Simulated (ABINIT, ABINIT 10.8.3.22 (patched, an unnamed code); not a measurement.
**Converging GW for LiBH4 (F-43m) in ABINIT**

Aim: raise bands and screening cutoff together for LiBH4 (F-43m) and follow gap and time.

Program: ABINIT 10.8.3.22 (patched build). Level of theory: PBEsol and many-body steps on it, plane waves. Results are calculated unless marked as measured.

This is a report of a sequence of runs, with most program output left out.

## 1. The structure

It takes space group F-43m (No. 216, cubic). The conventional cell has a = 5.711 Å, b = 5.711 Å, c = 5.711 Å, α = 90.00°, β = 90.00°, γ = 90.00°. Nearest to Li lie 12 H at 2.37 Å. B has 4 H at 1.22 Å nearest. H has 1 B at 1.22 Å nearest. Farther neighbours are not listed.

The cell and positions are those that the Materials Project relaxed with its own functionals (PBE, PBE+U or r2SCAN), kept fixed.

## 2. Empty states on the mesh, 4×4×4 mesh, 157 bands

This step: ABINIT 10.8.3.22 (patched build); DFT, PBEsol, plane waves, norm-conserving pseudopotentials.

The sums over transitions need many empty states on a uniform mesh; this step solves for them.

run.abi reads:

```
acell 3*1.0 Angstrom
rprim 
  0.000000000000 2.855319000000 2.855319000000
  2.855319000000 0.000000000000 2.855319000000
  2.855319000000 2.855319000000 -0.000000000000
ntypat 3
znucl 3 5 1
natom 6
typat 1 2 3 3 3 3
xred 
  0.000000000000 0.000000000000 0.000000000000
  0.500000000000 0.500000000000 0.500000000000
  0.376786667500 0.376786667500 0.376786667500
  0.869639997500 0.376786667500 0.376786667500
  0.376786667500 0.376786667500 0.869639997500
  0.376786667500 0.869639997500 0.376786667500
pp_dirpath "pseudos"
pseudos "Li.upf, B.upf, H.upf"
ecut 34
ngkpt 4 4 4
nshiftk 1
shiftk 0 0 0
kptopt 1
chksymbreak 0
iscf -2
irdden 1
istwfk *1
nband 157
nbdbuf 14
tolwfr 1e-09
nstep 60
prtvol 0
indata_prefix "in"
outdata_prefix "out"
tmpdata_prefix "tmp"
```

Command:

```bash
$ abinit run.abi > log
```

Run time: 97 s. Hardware: 1 MPI rank of Arm Neoverse V2, shared host; peak memory 0.13 GiB.

Numbers from this step:

```
gap                                                           : 5.992 eV
k of the valence top                                          : 0, 0, 0
k of the conduction bottom                                    : 0.5, 0, 0
least direct gap                                              : 6.297 eV
k points computed                                             : 8
lowest point of the top converged band, above the valence top : 113.4688 eV
```

On this mesh the gap is 5.992 eV.

The density comes from a self-consistent run that is not shown.

## 3. Screening, 4×4×4 mesh, 22 bands, screening to 76.2 eV

The RPA dielectric matrix is built and inverted for each q.

This step: RPA screening on PBEsol, plane waves, norm-conserving pseudopotentials.

Edit run.abi of step 2 so:

```diff
@@ -24,10 +24,11 @@
 chksymbreak 0
-iscf -2
-irdden 1
 istwfk *1
-nband 157
-nbdbuf 14
-tolwfr 1e-09
-nstep 60
-prtvol 0
+occopt 1
+irdwfk 1
+optdriver 3
+nband 22
+ecuteps 2.8
+inclvkb 2
+awtr 1
+symchi 1
 indata_prefix "in"
```

Command:

```bash
$ abinit run.abi > log
```

The job ended after 4.4 s (1 MPI rank; peak memory 0.14 GiB).

Numbers from this step:

* ε∞ with local fields, on this mesh, along the program's q direction: 2.904
* the same without local fields: 3.254
* plasma frequency: 17.21 eV
* plane waves in the screening matrix: 65

Local fields lower ε∞ by 11 %. On a Γ-centred mesh this coarse the value itself is usually too large, while a short band sum pulls it down.

## 4. 22 bands, 76.2 eV

The self-energy is evaluated for the states that the input lists, and the levels follow from it, in one-shot runs by the linearised quasiparticle equation.

This step: G0W0 on PBEsol, plane waves, norm-conserving pseudopotentials.

Edit run.abi of step 3 so:

```diff
@@ -27,8 +27,17 @@
 irdwfk 1
-optdriver 3
+optdriver 4
 nband 22
+gwcalctyp 0
+ecutsigx 34
+symsigma 1
+nkptgw 2
+kptgw 
+  0.0000000000 0.0000000000 0.0000000000
+  0.5000000000 0.0000000000 0.0000000000
+bdgw 
+  3 9
+  4 8
 ecuteps 2.8
-inclvkb 2
-awtr 1
-symchi 1
+irdscr 1
+ppmodel 1
 indata_prefix "in"
```

Command:

```bash
$ abinit run.abi > log
```

Run time: 3.1 s. Hardware: 1 MPI rank; peak memory 0.18 GiB.

This step gave:

| Property | Result |
| --- | --- |
| G0W0 gap on the points computed | 8.382 eV |
| starting gap on the mesh | 5.992 eV |
| k of the valence top | 0, 0, 0 |
| k of the conduction bottom | 0.5, 0, 0 |
| Z at the valence top | 0.805 |
| Z at the conduction bottom | 0.844 |
| least direct G0W0 gap on the computed points | 8.731 eV |

The gap on the mesh goes from 5.99 eV to 8.38 eV, a correction of +2.39 eV.

## 5. Screening, 4×4×4 mesh, 61 bands, screening to 141.5 eV

This step: RPA screening on PBEsol, plane waves, norm-conserving pseudopotentials.

Edit run.abi of step 4 so:

```diff
@@ -27,17 +27,8 @@
 irdwfk 1
-optdriver 4
-nband 22
-gwcalctyp 0
-ecutsigx 34
-symsigma 1
-nkptgw 2
-kptgw 
-  0.0000000000 0.0000000000 0.0000000000
-  0.5000000000 0.0000000000 0.0000000000
-bdgw 
-  3 9
-  4 8
-ecuteps 2.8
-irdscr 1
-ppmodel 1
+optdriver 3
+nband 61
+ecuteps 5.2
+inclvkb 2
+awtr 1
+symchi 1
 indata_prefix "in"
```

Command:

```bash
$ abinit run.abi > log
```

Run time: 15 s. Hardware: 1 MPI rank; peak memory 0.24 GiB.

Numbers from this step:

- ε∞ with local fields, on this mesh, along the program's q direction: 2.896
- the same without local fields: 3.269
- plasma frequency: 17.21 eV
- plane waves in the screening matrix: 169

## 6. 61 bands, 141.5 eV

This step: G0W0 on PBEsol, plane waves, norm-conserving pseudopotentials.

Edit run.abi of step 5 so:

```diff
@@ -27,8 +27,17 @@
 irdwfk 1
-optdriver 3
+optdriver 4
 nband 61
+gwcalctyp 0
+ecutsigx 34
+symsigma 1
+nkptgw 2
+kptgw 
+  0.0000000000 0.0000000000 0.0000000000
+  0.5000000000 0.0000000000 0.0000000000
+bdgw 
+  3 9
+  4 8
 ecuteps 5.2
-inclvkb 2
-awtr 1
-symchi 1
+irdscr 1
+ppmodel 1
 indata_prefix "in"
```

Command:

```bash
$ abinit run.abi > log
```

Wall time 11 s (1 MPI rank); peak memory 0.25 GiB.

Numbers from this step:

```
G0W0 gap on the points computed              : 8.454 eV
starting gap on the mesh                     : 5.992 eV
k of the valence top                         : 0, 0, 0
k of the conduction bottom                   : 0.5, 0, 0
Z at the valence top                         : 0.797
Z at the conduction bottom                   : 0.838
least direct G0W0 gap on the computed points : 8.789 eV
```

Against G0W0 in ABINIT (4×4×4 mesh, 22 bands, screening to 76.2 eV, Godby-Needs plasmon pole), the gap moves by +0.072 eV.

## 7. Screening, 4×4×4 mesh, 143 bands, screening to 217.7 eV

This step: RPA screening on PBEsol, plane waves, norm-conserving pseudopotentials.

Edit run.abi of step 6 so:

```diff
@@ -27,17 +27,8 @@
 irdwfk 1
-optdriver 4
-nband 61
-gwcalctyp 0
-ecutsigx 34
-symsigma 1
-nkptgw 2
-kptgw 
-  0.0000000000 0.0000000000 0.0000000000
-  0.5000000000 0.0000000000 0.0000000000
-bdgw 
-  3 9
-  4 8
-ecuteps 5.2
-irdscr 1
-ppmodel 1
+optdriver 3
+nband 143
+ecuteps 8
+inclvkb 2
+awtr 1
+symchi 1
 indata_prefix "in"
```

Command:

```bash
$ abinit run.abi > log
```

The job ended after 65 s (1 MPI rank; peak memory 0.6 GiB).

Numbers from this step:

```yaml
eps_infinity_with_local_fields_on_this_mesh_along_the_program_s_q_direction: 2.899
the_same_without_local_fields: 3.270
plasma_frequency: 17.21 eV
plane_waves_in_the_screening_matrix: 331
```

## 8. 143 bands, 217.7 eV

This step: G0W0 on PBEsol, plane waves, norm-conserving pseudopotentials.

Edit run.abi of step 7 so:

```diff
@@ -27,8 +27,17 @@
 irdwfk 1
-optdriver 3
+optdriver 4
 nband 143
+gwcalctyp 0
+ecutsigx 34
+symsigma 1
+nkptgw 2
+kptgw 
+  0.0000000000 0.0000000000 0.0000000000
+  0.5000000000 0.0000000000 0.0000000000
+bdgw 
+  3 9
+  4 8
 ecuteps 8
-inclvkb 2
-awtr 1
-symchi 1
+irdscr 1
+ppmodel 1
 indata_prefix "in"
```

Command:

```bash
$ abinit run.abi > log
```

Wall time 75 s (1 MPI rank); peak memory 0.64 GiB.

This step gave:

```yaml
g0w0_gap_on_the_points_computed: 8.549 eV
starting_gap_on_the_mesh: 5.992 eV
k_of_the_valence_top: 0, 0, 0
k_of_the_conduction_bottom: 0.5, 0, 0
least_direct_g0w0_gap_on_the_computed_points: 8.876 eV
```

Against G0W0 in ABINIT (4×4×4 mesh, 61 bands, screening to 141.5 eV, Godby-Needs plasmon pole), the gap moves by +0.095 eV.

## 9. Side by side

Times are wall times on 1 MPI rank of Arm Neoverse V2, shared host, good to a factor of about two. A run's time includes the screening step that it read.

```tsv
run	mesh	bands	screening cutoff (eV)	DFT gap (eV)	gap on the mesh (eV)	direct (eV)	ε∞ used	time
22 bands, 76.2 eV	4×4×4	22	76.2	5.992	8.382	8.731	2.90	7.5 s
61 bands, 141.5 eV	4×4×4	61	141.5	5.992	8.454	8.789	2.90	26 s
143 bands, 217.7 eV	4×4×4	143	217.7	5.992	8.549	8.876	2.90	2.3 min
```

## 10. What came out

| Item | Value |
| --- | --- |
| 22 bands, 76.2 eV | 8.382 eV |
| 61 bands, 141.5 eV | 8.454 eV |
| 143 bands, 217.7 eV | 8.549 eV |
| known limits | not at the basis limit; coarse k mesh |

In words: From the first rung to the last the gap moves by +0.17 eV for 19 times the time. The steps are not yet shrinking, so no limit is drawn. In the G0W0 runs levels were corrected at 2 k points alone, so a gap called «on the mesh» is the least over those, and an edge elsewhere would be missed. The 4×4×4 mesh is coarse for this cell, which bears on the long-range parts of exchange and screening.

[Paths, hosts, dates, memory and timing lines, banners, echoed tables and standing remarks are left out of the program output.]

[Logs are printed without paths, hosts, clocks, repeated set-up lines and the standing remarks that a program may print on its own settings, such as how far it seeks lower states.]

[Runs of the session that timed out or met a known fault of the program may be left out.]

[Hosts, paths, dates, database ids (printed as entryN), source tags and the programs' standing remarks are cut or masked in the printed files.]

[G0W0 gaps are taken among the corrected bands and points alone; a level outside them can change the order at an edge.]

[Where the unnamed code stands beside ABINIT at settings called matched, ABINIT's density can come from a denser mesh and the files from another edition; pairs whose starting gaps differed by over 0.03 eV were left out, so agreement reads better than it is.]
